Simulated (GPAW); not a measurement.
Consider Cd vacancy in CdO.

```xyz
15
Lattice="0.0000 4.6990 4.6990 4.6990 0.0000 4.6990 4.6990 4.6990 0.0000" Properties=species:S:1:pos:R:3 pbc="T T T"
Cd    7.0461    2.3514    4.7023
Cd    7.0486    4.6994    2.3516
Cd    4.6999    7.0488    2.3566
Cd    4.7000    2.3480    2.3559
Cd    7.0498    4.6994    7.0474
Cd    7.0459    7.0487    4.7023
Cd    4.6962    4.6985    4.7027
O     2.3517    2.3491    2.3527
O     4.7033    4.6938    2.4592
O     4.6970    2.4660    4.7102
O     2.4666    4.6996    4.6947
O     6.9200    4.6999    4.7052
O     4.6959    6.9307    4.6990
O     4.6944    4.7031    6.9460
O     7.0474    7.0495    7.0506
```

Absorber: atom 15, with 6 Cd at 2.35 Å (octahedral). Method: GPAW, PBE, excited-electron core hole (neutral cell), 15-atom cell with 6.6 Å between holes, 5×5×5 k points, dipole transitions, Gaussian full width 0.9 eV up to 4 eV, rising linearly to 3.5 eV at 25 eV.

Question: Where do the maxima of the O K edge fall?

Main maxima up to 24 eV above the zero (height): 4.3 eV (3.24), 8.5 eV (2.26) and 12.8 eV (0.77). A K edge sees empty p states on the absorber. The total-energy difference is 527.60 eV. The functional leaves an error of a few eV in such absolute values.

The O K spectrum (energy from the lowest empty level; intensity scaled to a mean of 1 over the first 20 eV):

```csv
E (eV),intensity
-2.0,0.00
-1.0,0.00
0.0,0.02
1.0,0.11
2.0,0.40
3.0,1.08
4.0,3.00
5.0,2.46
6.0,1.38
7.0,1.85
8.0,2.07
9.0,1.98
10.0,0.87
11.0,0.55
12.0,0.67
13.0,0.76
14.0,0.58
15.0,0.45
16.0,0.39
17.0,0.35
18.0,0.34
19.0,0.41
20.0,0.60
21.0,0.91
22.0,1.32
23.0,1.73
24.0,2.02
25.0,2.10
26.0,1.93
27.0,1.59
```

The hole lies in one spin channel, while the script sums the empty states of both and takes the lower zero; where the two channels are split, this blurs and shifts the curve. The cell shows no gap over 0.35 eV; the host's own band filling, the defect's levels or the functional may be the cause. The spins start ferromagnetically in a simple order, which needn't be the measured one; gap and edge can depend on it. In so small a cell the defects form an ordered array, and no site is far from one. The mesh is coarse (0.23 Å⁻¹ between points), so small maxima may be mesh ripples. Lifetime broadening is put in by hand, and intensities beyond about 20 eV depend on it and on the partial waves.

Run times and hardware (GPAW, PBE, spin-polarised, Cd7O8, 15 atoms, cutoff 450 eV), all on 4 MPI ranks of Arm Neoverse N1, shared host:

| run | k-mesh | spectrum's k-mesh | empty bands | core hole | wall time |
| --- | --- | --- | --- | --- | --- |
| SCF | 5×5×5 | – | – | – | 18 min |
| core-level spectrum | 4×4×4 | 5×5×5 | 99 | XCH | 35 min |

[Banner, clock and machine lines of the logs are left out without a mark of their own.]

[Logs are printed without paths, hosts, clocks, repeated set-up lines and the standing remarks that a program may print on its own settings, such as how far it seeks lower states.]

[Hosts, paths, dates, database ids (printed as entryN), source tags and the programs' standing remarks are cut or masked in the printed files.]

[Lists of maxima count a maximum above −3 eV only where it reaches 4 % of the highest in the window and stands out from its surroundings by 2 % of it (1.5 % where it reaches 55 %); shoulders and weaker maxima are passed over, and of the rest the first, up to two pre-edge ones and the few strongest are named.]
